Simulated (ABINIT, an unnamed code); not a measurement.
SrCl2 (Fm-3m), treated twice.

```
Sr Cl
1.0
     0.00000    3.48835    3.48835
     3.48835    0.00000    3.48835
     3.48835    3.48835    0.00000
Sr Cl
1 2
Direct
  0.00000 0.00000 0.00000
  0.25000 0.25000 0.25000
  0.75000 0.75000 0.75000
```

The cell and positions come from the Crystallography Open Database and are kept as given unless a step says otherwise.

The first (ABINIT, G0W0 on PBE, norm-conserving files, 2×2×2 mesh, 68 bands, screening to 114.3 eV, Godby-Needs plasmon pole) moved the gap on the mesh from 5.34 eV to 7.26 eV.

**Question.** What gap does the second give (unnamed code, G0W0 on PBE, norm-conserving files, 2×2×2 mesh, 68 bands, screening to 114.29 eV, Godby-Needs plasmon pole)?

7.41 eV, that is +0.15 eV from the first. The unnamed code solves the quasiparticle equation, where the first program linearises it; linearised, the unnamed code gives 7.424 eV. The starting gaps are 5.343 eV and 5.333 eV, so the corrections differ by +0.157 eV. No run here separates the causes.

In the G0W0 run levels were corrected at 2 k points alone, so a gap called «on the mesh» is the least over those, and an edge elsewhere would be missed.

The 2×2×2 mesh is coarse for this cell (its supercell is 10 Å along the shortest edge). The RPA ε∞ on it, from the PBE start, is 2.87; such meshes misread the long-range screening, most where the gap is narrow.

Measured cost of this study's runs, whether or not they are used above (PBE, SrCl2, 3 atoms), all on 1 thread of Arm Neoverse V1, shared host:

| program | run | k-mesh | cutoff | bands | empty bands | screening cutoff | frequencies | wall time |
| --- | --- | --- | --- | --- | --- | --- | --- | --- |
| unnamed code | G0W0 | 2×2×2 | 761.9 eV | – | 56 | 114.3 eV | plasmon pole | 4.7 s |

Each time is that of one step. Some steps read the files of earlier runs, which need not all be listed here.

[Paths, hosts, dates, memory and timing lines, banners, echoed tables and standing remarks are left out of the program output.]

[Logs are printed without paths, hosts, clocks, repeated set-up lines and the standing remarks that a program may print on its own settings, such as how far it seeks lower states.]

[Runs of the session that timed out or met a known fault of the program may be left out.]

[Hosts, paths, dates, database ids (printed as entryN), source tags and the programs' standing remarks are cut or masked in the printed files.]

[G0W0 gaps are taken among the corrected bands and points alone; a level outside them can change the order at an edge.]

[Where the unnamed code stands beside ABINIT at settings called matched, ABINIT's density can come from a denser mesh and the files from another edition; pairs whose starting gaps differed by over 0.03 eV were left out, so agreement reads better than it is.]
